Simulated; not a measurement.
# ZrO2 (P2_1/c): the host for defect calculations

Before any defect goes in: ZrO2 (P2_1/c) at rest, and how it screens a charge.

Main program and level: unnamed code; plane-wave PAW DFT, PBEsol; relaxation of the host's cell and atoms; PAW set soft_1, in the first sound run; inputs show where later runs differ.

## 1. Starting point

Symmetry: P2_1/c, No. 14, monoclinic system. Conventional cell: a = 5.154 Å, b = 5.228 Å, c = 5.330 Å, α = 90.00°, β = 99.44°, γ = 90.00°. Nearest to Zr lie 7 O at 2.06 to 2.26 Å. Nearest to O lie 3 Zr at 2.06 to 2.16 Å. O has 4 Zr at 2.16 to 2.26 Å nearest. Farther neighbours and most contacts between anions are not listed.

## 2. Host cell relaxation

Lattice and positions are set free, within the symmetry that the program keeps.

cell/input.yaml reads:

```yaml
crystal:
  lattice:
    - [5.1539878, 0.0, 0.0]
    - [0.0, 5.2281087, 0.0]
    - [-0.873866, 0.0, 5.2575678]
  atoms:
    - { symbol: Zr, position: [0.72369083, 0.95785343, 0.79040241] }
    - { symbol: Zr, position: [0.72369083, 0.54214657, 0.29040241] }
    - { symbol: Zr, position: [0.27630917, 0.45785343, 0.70959759] }
    - { symbol: Zr, position: [0.27630917, 0.04214657, 0.20959759] }
    - { symbol: O, position: [0.0692086, 0.16628806, 0.84382813] }
    - { symbol: O, position: [0.0692086, 0.33371194, 0.34382813] }
    - { symbol: O, position: [0.55069697, 0.25742044, 0.02139567] }
    - { symbol: O, position: [0.44930303, 0.75742044, 0.47860433] }
    - { symbol: O, position: [0.55069697, 0.24257956, 0.52139567] }
    - { symbol: O, position: [0.44930303, 0.74257956, 0.97860433] }
    - { symbol: O, position: [0.9307914, 0.66628806, 0.65617187] }
    - { symbol: O, position: [0.9307914, 0.83371194, 0.15617187] }
basis:
  ecutwfc: 420
  xc_grid: 2
hamiltonian:
  xc: pbesol
  pseudopotentials: { kind: paw, paw: { folder: soft_1 }, xc_functional: pbe }
kpoints:
  mp_grid: { grid: [6, 6, 5] }
scf:
  occupations: { method: fixed }
  max_iter: 100
relax:
  f_tol: 0.005
  max_steps: 60
  cell: {}
output:
  forces: true
  stress: true
checkpoint:
  write: "../cell.run"
  compress: false
  write_wavefunctions: false
  write_every: 100000
```

Started as:

```console
$ dft run input.yaml --threads 32 --pin off --max-ram 84787MiB --backend cuda --events-out ev --progress --plain --runs-dir out --max-vram 78GiB
```

Numbers of over 12 decimals in the logs are rounded to 6 here.

What it wrote:

```text
[... repeated set-up lines and file paths are left out, and long positions are rounded to six places ...]
Engine: dft, aarch64-unknown-linux-gnu
Pseudopotentials: kind: paw
Pseudopotential: Zr, paw, valence charge 12, recommended cutoff 420 eV (normal), soft_1/Zr.paw
Pseudopotential: O, paw, valence charge 6, recommended cutoff 420 eV (normal), soft_1/O.paw
Functional definition: PBEsol
  exchange = pbesol_x
  correlation = pbesol_c
[...]
Crystal: 12 atoms, lattice volume = 141.668 Å³
Basis set: ecut = 420 eV, 2769 PW (Γ), exchange–correlation on 72×72×72 points (8 copies of the dense FFT grid, shifted against one another)
Bands: 60, of which v1, the nominal top of the filled ones, is band 48 counted from 1 (47 counted from 0)
Symmetry: 4 space group operations
Space group: P21/c (ITA 14), of the structure as read, at distance tolerance 5.2e-5 Å
k-points: 64 of 180
Non-local potential: Zr, projectors of the file, l = 0: 3, l = 1: 2, l = 2: 2, l = 3: 1
Non-local potential: O, projectors of the file, l = 0: 2, l = 1: 2, l = 2: 1
PAW form: soft (Blöchl's): semilocal exchange-correlation on the pseudo side does not see the compensation charge
PAW frozen core: Zr, regenerated for the run's functional, and the local potential with it (the file was generated under x = pbe(κ = 0.804, μ = 0.219515), c = pbe(β = 0.066725))
PAW frozen core: O, regenerated for the run's functional, and the local potential with it (the file was generated under x = pbe(κ = 0.804, μ = 0.219515), c = pbe(β = 0.066725))
PAW one-centre angular grid: Zr, 590 points (default); XC on 64 Gauss nodes
PAW one-centre angular grid: O, 110 points (default); XC on 64 Gauss nodes
Initial density: superposition of atomic densities (chi_scale 0.1, normalization cell, long waves kept (reshape's long-wave potential 0.02 eV rms))
Initial wavefunctions: pseudopotential atomic-orbital guess
[...]
Functional: x = pbesol(κ = 0.804, μ = 0.123457), c = pbesol(β = 0.046)
SCF iter   1: F=—  HF=-21023.572577 eV  |Δ(HF+E_count)|=         —  Δρ=5.12e-2  dr2=3.32e0  Hψ=12854
preconditioner: auto → Resta (q_TF=auto, 2.557 Å⁻¹)  ε∞=4.1  [insulator: Δε(μ)=3.447 eV  Ē_g=16.698 eV  n_scr=34 (ndim 8)  ℏωp=29.3 eV  f_vac=0.000  ε∞_Penn≈4.1]
SCF iter   2: F=—  HF=-21023.315486 eV  |Δ(HF+E_count)|=   2.57e-1  Δρ=3.02e-2  dr2=1.10e0  Hψ=4496
SCF iter   3: F=—  HF=-21023.238247 eV  |Δ(HF+E_count)|=   7.72e-2  Δρ=1.38e-2  dr2=2.76e-1  Hψ=5095
automatic band count: iteration 3 solves 56 bands in place of 60: the levels show a gap, and the empty bands left out lie too high to hold charge; the band table lists the bands solved (type scf.n_extra_bands for more)
[...]
SCF 1 converged in 9 iterations: F = -21023.195216 eV  dr2 = 3.51e-8
  greatest PAW one-centre occupation: 0.996 electrons in one spin orbital (limit 2), on the Zr atom at site 2 (counted from 0), in its partial waves of l = 0
relax step   1: F+E_penalty+E_count = -21023.19521624 eV  Δ(F+E_penalty+E_count) = +0.000e0 eV  max|allowed force component| = 6.885e-2 eV/Å  Δτ_max = 0.0000 Å  P = -3.245 GPa  Ω = 141.668 Å³  (9 SCF iters, dr2 threshold 1.00e-7 eV, accepted)
[... the SCF cycles and remarks between the steps are left out from here to the last step ...]
relax step   2: F+E_penalty+E_count = -21023.22150219 eV  Δ(F+E_penalty+E_count) = -2.629e-2 eV  max|allowed force component| = 4.329e-2 eV/Å  Δτ_max = 0.0075 Å  P = +0.820 GPa  Ω = 139.136 Å³  energy of the carried Pulay correction = +6.635e-3 eV  (6 SCF iters, dr2 threshold 1.20e-6 eV, accepted)
relax step   8: F+E_penalty+E_count = -21023.21772392 eV  Δ(F+E_penalty+E_count) = -1.603e-4 eV  max|allowed force component| = 9.122e-4 eV/Å  Δτ_max = 0.0022 Å  P = -0.003 GPa  Ω = 139.538 Å³  energy of the carried Pulay correction = +1.378e-4 eV  (5 SCF iters, dr2 threshold 2.41e-8 eV, accepted)
[...]
iter 1 solved again at ethr=1.64e-8 eV; its pass at ethr=3.10e-3 eV (dr2=1.57e-5 eV) is discarded
SCF iter   1: F=—  HF=-21023.217613 eV  |Δ(HF+E_count)|=         —  Δρ=3.72e-6  dr2=5.83e-9  Hψ=24512
[...]
SCF iter   2: F=—  HF=-21023.217598 eV  |Δ(HF+E_count)|=   1.48e-5  Δρ=1.86e-6  dr2=1.31e-9  Hψ=7814
SCF iter   3: F=—  HF=-21023.217598 eV  |Δ(HF+E_count)|=  8.66e-10  Δρ=9.58e-7  dr2=4.03e-10  Hψ=4615
SCF iter   4: F=-21023.217598 eV  HF=-21023.217598 eV  |Δ(HF+E_count)|=  4.47e-10  Δρ=2.96e-7  dr2=9.32e-11  Hψ=20396
SCF 9 converged in 4 iterations: F = -21023.217598 eV  dr2 = 9.32e-11
relax step   9: F+E_penalty+E_count = -21023.21759774 eV  Δ(F+E_penalty+E_count) = +1.262e-4 eV  max|allowed force component| = 9.071e-4 eV/Å  Δτ_max = 0.0000 Å  P = -0.004 GPa  Ω = 139.538 Å³  stress off target by 9.27e-3 GPa  SCF on the basis re-selected at this cell (its energy is not comparable with the rows above)  (4 SCF iters)
basis re-selected at this cell: Δ(F+E_penalty+E_count) = +1.262e-4 eV, ΔP = -0.001 GPa vs the last step (what re-selecting the basis moved, of the pressure what is left beyond the Pulay correction that the steps carried, after the strain that the cell walked [...]
SCF converged after 4 iterations
Free energy (F): -21023.217598 eV
Harris-Foulkes:  -21023.217598 eV  (|F-HF|=2.55e-11)
Internal energy: -21023.217598 eV  (E = F + TS)
E sigma→0 (E₀):  -21023.217598 eV
Fermi energy:    10.443520 eV
--- Per-component energies (eV) ---
  E_band       = -364.934221
  E_kinetic    = 2618.861253
  E_local      = -4937.108270  (includes V_loc(G=0)·N_el)
  E_nonlocal   = 714.969085
  E_hartree    = 1713.916935
  E_xc         = -1187.478902
  E_vxc        = -1464.820974  (∫ρ·V_xc dr)
  E_paw        = -12892.315557  (= ΣΔE_a)
  E_vpaw       = -724.675332  (= ΣTr[D̂ρ^β])
  E_aug_tail   = 0.006124  (compensation charges beyond the density's cutoff)
  E_ewald      = -7055.013453
  E_core_change = 0.945187  (= ΣΔE_core)
  E_smearing   = -0.000000  (= −TS)
  E_closure    = -0.000000  (closes the sum)
  Σ components = -21023.217598   (vs F -21023.217598, Δ=0.00e0)
--- Forces (eV/Å), atoms counted from 1 ---
  atom   1  Zr    -0.00000920     0.00000145     0.00003324
  atom   2  Zr    -0.00000920    -0.00000145     0.00003324
  atom   3  Zr     0.00000920     0.00000145    -0.00003324
  atom   4  Zr     0.00000920    -0.00000145    -0.00003324
  atom   5  O      0.00090714     0.00055178    -0.00005568
  atom   6  O      0.00090714    -0.00055178    -0.00005568
  [... 6 more lines of this table ...]
  max |Σ_I F_I| component: 1.08e-19 eV/Å
--- Stress (GPa, compression-positive) ---
       -0.004548       0.000000       0.001149
        0.000000       0.002452       0.000000
        0.001149       0.000000      -0.008989
  P = ⅓ Tr σ = -0.0037 GPa (-0.037 kbar)
--- Band table (eV; the first three rows and the last of 64) ---
  k-point 0: bands = ["-36.8815", "-36.8138", "-36.8059", "-36.8037", "-15.6209", "-15.5577", "-15.5555", "-15.1895", "-15.0957", [... rest cut ...]
  k-point 1: bands = ["-36.8747", "-36.8187", "-36.8060", "-36.8055", "-15.5845", "-15.5185", "-15.4929", "-15.2361", "-15.1607", [... rest cut ...]
--- Relaxed structure (7 steps of the walk, 7 accepted, 2 SCFs on fresh bases) ---
  F+E_penalty+E_count = -21023.21759774 eV   max|allowed force component| = 9.071e-4 eV/Å   (the final SCF, on the basis selected at the relaxed cell)
  cell:  # Å, volume = 139.5383 Å³
    - [5.127908, 7.896461396187345e-19, -0.0071125]
    - [8.010022554694678e-19, 5.211228, 5.831122196204252e-18]
    - [-0.876700, 5.730093496267719e-18, 5.222932]
  atoms:
    - { symbol: Zr, position: [0.722848, 0.956728, 0.790526] }
    - { symbol: Zr, position: [0.722848, 0.543272, 0.290526] }
    - { symbol: Zr, position: [0.277152, 0.456728, 0.709474] }
    - { symbol: Zr, position: [0.277152, 0.043272, 0.209474] }
    - { symbol: O, position: [0.069978, 0.163525, 0.841347] }
    - { symbol: O, position: [0.069978, 0.336475, 0.341347] }
  [... 6 more lines of this table ...]
```

The job ended after 6.4 s (1 × NVIDIA GB200 with 32 threads of Arm Neoverse V2, shared host; peak memory 1 GiB).

Relaxation path:

| step | energy less that of the first step (eV) | largest force component (eV/Å) | pressure (GPa) | volume (Å³) |
| --- | --- | --- | --- | --- |
| 1 | 0.0000 | 0.0688 | -3.25 | 141.67 |
| 2 | -0.0263 | 0.0433 | 0.82 | 139.14 |
| 3 | -0.0268 | 0.0229 | 0.04 | 139.65 |
| 4 | -0.0269 | 0.0143 | -0.04 | 139.69 |
| 5 | -0.0272 | 0.0073 | -0.01 | 139.64 |
| 6 | -0.0274 | 0.0029 | 0.01 | 139.59 |
| 7 | -0.0223 | 0.0029 | -0.06 | 139.59 |
| 8 | -0.0225 | 0.0009 | 0.00 | 139.54 |
| 9* | -0.0224 | 0.0009 | 0.00 | 139.54 |

Relaxation steps marked * repeat the geometry before them on a plane-wave basis chosen anew for their cell, so energy and pressure can jump there. The log counts 2 steps on a newly chosen plane-wave basis, not all of them marked here; energy and pressure can jump at such steps.

Forces are held to the 4 operations that the run works with; a distortion that breaks them can't arise in this run.

| cell as run | before | after | change |
| --- | --- | --- | --- |
| a (Å) | 5.154 | 5.128 | -0.5 % |
| b (Å) | 5.228 | 5.211 | -0.3 % |
| c (Å) | 5.330 | 5.296 | -0.6 % |
| β (°) | 99.44 | 99.61 | +0.2 % |
| volume (Å³/atom) | 11.81 | 11.63 | -1.5 % |

The atoms that moved most (Å, as changes of fractional coordinates times the final cell):

| atom | dx | dy | dz | length |
| --- | --- | --- | --- | --- |
| O12 | -0.006 | 0.014 | 0.013 | 0.020 |
| O6 | 0.006 | 0.014 | -0.013 | 0.020 |
| O11 | -0.006 | -0.014 | 0.013 | 0.020 |
| O5 | 0.006 | -0.014 | -0.013 | 0.020 |
| Zr2 | -0.004 | 0.006 | 0.001 | 0.007 |
| Zr1 | -0.004 | -0.006 | 0.001 | 0.007 |
| Zr4 | 0.004 | 0.006 | -0.001 | 0.007 |
| Zr3 | 0.004 | -0.006 | -0.001 | 0.007 |

This step gave:

```yaml
pressure: -0.003695 GPa
```

The relaxation ends with a largest force component of 9.1e-4 eV/Å and a pressure of 0.00 GPa.

## 3. Dielectric tensors of the host

The response to a uniform electric field gives the electronic dielectric tensor.

This step: plane-wave PAW DFPT, PBEsol; dielectric tensors, Born charges and zone-centre modes of the host; PAW set soft_1.

eps/input.yaml reads:

```yaml
crystal:
  lattice:
    - [5.1279083163, 0.0, -0.0071125001]
    - [0.0, 5.2112279209, 0.0]
    - [-0.8766996267, 0.0, 5.2229316043]
  atoms:
    - { symbol: Zr, position: [0.7228482262, 0.956728372, 0.7905263313] }
    - { symbol: Zr, position: [0.7228482262, 0.543271628, 0.2905263313] }
    - { symbol: Zr, position: [0.2771517738, 0.456728372, 0.7094736687] }
    - { symbol: Zr, position: [0.2771517738, 0.043271628, 0.2094736687] }
    - { symbol: O, position: [0.0699781314, 0.1635245298, 0.8413470271] }
    - { symbol: O, position: [0.0699781314, 0.3364754702, 0.3413470271] }
    - { symbol: O, position: [0.5513387855, 0.2577180443, 0.0204873365] }
    - { symbol: O, position: [0.4486612145, 0.7577180443, 0.4795126635] }
    - { symbol: O, position: [0.5513387855, 0.2422819557, 0.5204873365] }
    - { symbol: O, position: [0.4486612145, 0.7422819557, 0.9795126635] }
    - { symbol: O, position: [0.9300218686, 0.6635245298, 0.6586529729] }
    - { symbol: O, position: [0.9300218686, 0.8364754702, 0.1586529729] }
basis:
  ecutwfc: 420
hamiltonian:
  xc: pbesol
  pseudopotentials: { kind: paw, paw: { folder: soft_1 }, xc_functional: pbe }
kpoints:
  mp_grid: { grid: [5, 5, 5] }
scf:
  occupations: { method: fixed }
  max_iter: 100
phonons:
  method: dfpt
  dielectric: true
  rigid_motions: translations
```

What it wrote:

```text
[...]
Crystal: 12 atoms, lattice volume = 139.538 Å³
Basis set: ecut = 420 eV, 2735 PW (Γ), exchange–correlation on 72×72×72 points (8 copies of the dense FFT grid, shifted against one another)
Bands: 60, of which v1, the nominal top of the filled ones, is band 48 counted from 1 (47 counted from 0)
Symmetry: 4 space group operations
k-points: 63 of 125 (irreducible under 1 space group operation, time reversal used)
[...]
SCF iter   1: F=—  HF=-21023.643651 eV  |Δ(HF+E_count)|=         —  Δρ=5.20e-2  dr2=3.43e0  Hψ=12273
[...]
SCF iter   2: F=—  HF=-21023.354011 eV  |Δ(HF+E_count)|=   2.90e-1  Δρ=3.06e-2  dr2=1.13e0  Hψ=4608
[...]
SCF iter  11: F=-21023.217618 eV  HF=-21023.217618 eV  |Δ(HF+E_count)|=  6.84e-10  Δρ=1.97e-7  dr2=5.66e-11  Hψ=23947
SCF 1 converged in 11 iterations: F = -21023.217618 eV  dr2 = 5.66e-11
[...]
the response reads at least the filled bands of the reference SCF and the lowest empty band at each k-point, and that SCF's band table does not vouch for those bands. The notice of the band table in this run's record says why
[...]
NSCF: frozen V_eff on 1 k-points
[...]
NSCF: frozen V_eff on 39 k-points, pencils in batches of 32, up to order 240
[...]
DFPT response loops at q = (0, 0, 0) (fractional): preconditioner auto → Resta (q_TF=auto, 2.563 Å⁻¹)  ε∞=4.1 (no band partly filled); β = 1.00, the filter's whole step (`scf.mixing.beta` (0.50) is not read by the response loops at its default; [...]
[...]
DFPT response loops at Γ: preconditioner auto → Resta (q_TF=auto, 2.563 Å⁻¹)  ε∞=4.1 (no band partly filled); β = 1.00, the filter's whole step (`scf.mixing.beta` (0.50) is not read by the response loops at its default; [...]
── the response to a field inside a basis, on 6×6×6 k-points: an SCF that follows is theirs, and a resumed run solves both again ──
[...]
SCF 1 converged in 5 iterations: F = -21023.002618 eV  dr2 = 3.06e-8
[...]
SCF converged after 11 iterations
[...]
296.27      1             2.9694
        307.36      1             0.0000
        308.48      1            71.9658
        312.73      1             0.0000
        324.38      1             0.0000
        337.52      1             0.0000
        340.78      1            30.3565
        348.62      1            55.1999
        375.43      1             0.0000
        377.34      1             0.0000
        390.24      1            52.0718
        404.15      1            30.2893
        458.99      1             0.0000
        467.56      1            18.4956
        475.21      1            30.8649
        479.77      1             0.0000
        525.21      1             0.0000
        536.05      1             0.0000
        560.89      1            14.4302
        591.76      1             0.0000
        617.77      1             0.0000
        625.98      1             0.1253
        703.25      1            18.1510
        736.10      1             0.0000
  optical modes at Γ + LO–TO along q̂ = [1.0000, 0.0000, 0.0000]:
      ω (cm⁻¹)  modes    IR ((D/Å)²/amu)
        106.77      1             0.0000
        167.86      1             0.0000
        174.00      1             0.0000
        175.19      1             0.0654
        183.06      1             0.0000
        219.49      1             0.0000
        233.70      1             6.0832
        238.28      1             0.0081
        249.10      1            19.3788
        296.80      1             0.4778
        307.36      1             0.0000
        312.73      1             0.0000
        324.38      1             0.0000
        337.52      1             0.0000
        340.78      1            30.3565
        348.40      1            50.7268
[...]
optical modes at Γ + LO–TO along q̂ = [0.0000, 1.0000, 0.0000]:
      ω (cm⁻¹)  modes    IR ((D/Å)²/amu)
[...]
optical modes at Γ + LO–TO along q̂ = [0.0000, 0.0000, 1.0000]:
      ω (cm⁻¹)  modes    IR ((D/Å)²/amu)
[...]
467.56      1            18.4956
        471.48      1            29.4439
        479.77      1             0.0000
        525.21      1             0.0000
        536.05      1             0.0000
        560.89      1            14.4302
        591.76      1             0.0000
        617.77      1             0.0000
        625.98      1             0.1253
        654.51      1            90.1969
        706.80      1            24.6418
        736.10      1             0.0000
```

The job ended after 17 s (1 × NVIDIA GB200 with 32 threads; peak memory 3.2 GiB).

Reading the cycles: dr2 is the Hartree energy of the density residual (eV), the measure of convergence; HF is the Harris–Foulkes estimate of the energy, which meets the free energy F at convergence.

Electronic dielectric tensor:

```
5.40 0.00 0.17
0.00 5.46 0.00
0.17 0.00 5.07
```

Static dielectric tensor:

```
23.33  0.00  1.23
 0.00 21.49  0.00
 1.23  0.00 17.10
```

The principal values of the electronic dielectric tensor are 5.00, 5.46 and 5.47. The principal values of the static dielectric tensor are 16.87, 21.49 and 23.57.

[end of part 1 of 2]

[Logs are printed without paths, hosts, clocks, repeated set-up lines and the standing remarks that a program may print on its own settings, such as how far it seeks lower states.]

[Hosts, paths, dates, database ids (printed as entryN), source tags and the programs' standing remarks are cut or masked in the printed files.]

[Runs of the host that timed out are not shown.]

[For some hosts the program warned that the k-mesh of the response run may be too coarse for force constants and the static dielectric constant; such warnings are not always shown.]
